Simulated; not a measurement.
## Te (P3_121, 3 atoms in the cell): energy less the reference against volume, fitted and tested on a withheld row

The database entry behind the starting cell differs from later determinations by our own check (inner coordinate of an old entry), so it need not match the best structure at ambient conditions.

System: Te (P3_121, 3 atoms in the cell), 3 Te in the cell. From the study “Te (P3_121, 3 atoms in the cell): zone-centre modes under pressure”.

Method: DFT LDA, scalar-relativistic, plane waves, PAW; PAW set soft_1. Settings shared by all rows: cutoff 420 eV. Spin-orbit coupling is left out, which can matter for the heavy elements here. The PAW files were made for PBE; the program adapts parts of them to the functional of the run, but their partial waves stay those of PBE, an approximation that was not tested in this session. Only the zone centre was solved, so an instability at another wavevector cannot show here.

Each row is one cell with its response, relaxed at fixed volume as far as symmetry leaves anything free; energies are extrapolated to zero smearing, and E0 is that at rest; shape and atoms are relaxed in each cell where symmetry leaves them free; all runs use 12×12×8 k points and Methfessel-Paxton smearing of 0.2 eV.

The table, with one value held back:

| volume (Å³/atom) | energy less the reference (meV/atom) |
| --- | --- |
| 28.185 | 47.47 |
| 28.811 | 28.88 |
| 29.437 | 15.39 |
| 30.064 | 6.44 |
| 30.69 | 1.50 |
| 31.003 | 0.36 |
| 31.316 | 0.00 |
| 31.942 | 1.41 |
| 32.569 | ? |
| 33.195 | 11.17 |

Choose a law, fit it, and give the withheld energy less the reference (volume = 32.569 Å³/atom).

**Law.** Energy against volume follows the Birch–Murnaghan form, which is a polynomial in the Eulerian strain: third order, a cubic in t = (V/31.003)^(−2/3) − 1. In symbols, E = c0 + c1 t + c2 t² + c3 t³, with energy less the reference in meV/atom.

**Fit.** Least squares on 9 rows gives c0 = 0.37552, c1 = 114.23, c2 = 8504.34 and c3 = 10824.8.

| volume (Å³/atom) | t | computed | fit | computed − fit |
| --- | --- | --- | --- | --- |
| 28.185 | 0.065591 | 47.47 | 47.509 | -0.039 |
| 28.811 | 0.050099 | 28.88 | 28.805 | 0.075 |
| 29.437 | 0.035158 | 15.39 | 15.374 | 0.016 |
| 30.064 | 0.020715 | 6.44 | 6.487 | -0.047 |
| 30.69 | 0.0067877 | 1.50 | 1.546 | -0.046 |
| 31.003 | 0 | 0.36 | 0.376 | -0.016 |
| 31.316 | -0.0066744 | 0.00 | -0.011 | 0.011 |
| 31.942 | -0.019695 | 1.41 | 1.342 | 0.068 |
| 33.195 | -0.044522 | 11.17 | 11.192 | -0.022 |

The slope vanishes at t = -0.006804, so the minimum lies at V = 31.003 × (1 + t)^(−3/2) = 31.32 Å³/atom. There B = V d²E/dV² = (4/9)(1 + t)² (d²E/dt²) / V = 37.2 GPa.

**Prediction.** At volume = 32.569 Å³/atom, t = -0.032318, so the law predicts 5.201 meV/atom. The computed value is 5.28 meV/atom, 0.079 above the prediction. The row lies between fitted rows, so this is an interpolation. The miss is 1.8 times the rms residual of the fit, 0.044.

Wall times in the study that this comes from, which may hold more runs than are used here (LDA, Te, 3 atoms, cutoff 420 eV), all on 4 threads of Arm Neoverse V2, shared host:

| run | k-mesh | runs | wall time |
| --- | --- | --- | --- |
| cell relaxation | 9×9×6 | 1 | 28 s |
| cell relaxation | 12×12×8 | 11 | 21 to 39 s each |
| DFPT phonons | 12×12×8 | 10 | 70 to 85 s each |

[Hosts, paths, dates, database ids (printed as entryN), source tags and the programs' standing remarks are cut or masked in the printed files.]
